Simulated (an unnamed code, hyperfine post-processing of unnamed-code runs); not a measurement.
# From spin density to shift: 7Li in Li2MnBr4

A spin-polarised calculation (DFT, PBEsol+U, plane-wave PAW, default files (PAW set soft_2), collinear spin, scalar-relativistic; the unnamed code) with all Mn moments parallel (S = 2.5 each) puts a spin density ρ↑ − ρ↓ of 0.007736 e/Å³, counted along the moments, at one Li nucleus (4 Mn through links of 91° (8)). Take g = 2, spin-only moments and Θ = 0 K (a pure Curie law); γ/2π of 7Li is 16.5483 MHz/T.

**Task.** Find the contact field, the hyperfine constant and the contact shift at 340 K and 250 K, supposing that the crystal is a paramagnet with these local moments at both.

1. A spin density ρ_s carries a moment density μB ρ_s, and the contact field is B_c = (2μ₀/3) μB ρ_s. For 1 e/Å³ that is 7.769 T, so B_c = 0.0601 T.

2. With H = A S·I summed over the ions, A = γB_c/(2πS) = 16.5483 × 0.0601 / 2.5 = 0.398 MHz.

3. In a field B0 the paramagnet reaches only a fraction of saturation, M/M_sat = g μB (S + 1) B0 / [3 k_B (T − Θ)]. At 340 K this is 4.6098e-03 per tesla, or 4.33 % at 9.4 T.

4. The shift is that fraction of B_c over B0, so B0 drops out: δ = 0.0601 × 4.6098e-03 × 10⁶ = 277 ppm at 340 K.

5. At 250 K it scales by (340 − Θ)/(250 − Θ) = 1.360, to 377 ppm.

6. The sign says that the spin at the nucleus is parallel to the Mn moments, as where half-filled orbitals delocalise onto the site. Over this level and the 2 others of the session's ladder with the same moment and an open gap (any hybrids aside), the field runs from 0.0562 to 0.0675 T. Orbital and pseudocontact parts are not included.

The run (unnamed code, SCF and fields at the nuclei, PBEsol+U, spin-polarised, Li2MnBr4, 14 atoms, k-mesh 3×4×4, cutoff 420 eV) took 42 s on 4 threads of Arm Neoverse N1, shared host.

[Hosts, paths, dates, database ids (printed as entryN), source tags and the programs' standing remarks are cut or masked in the printed files.]
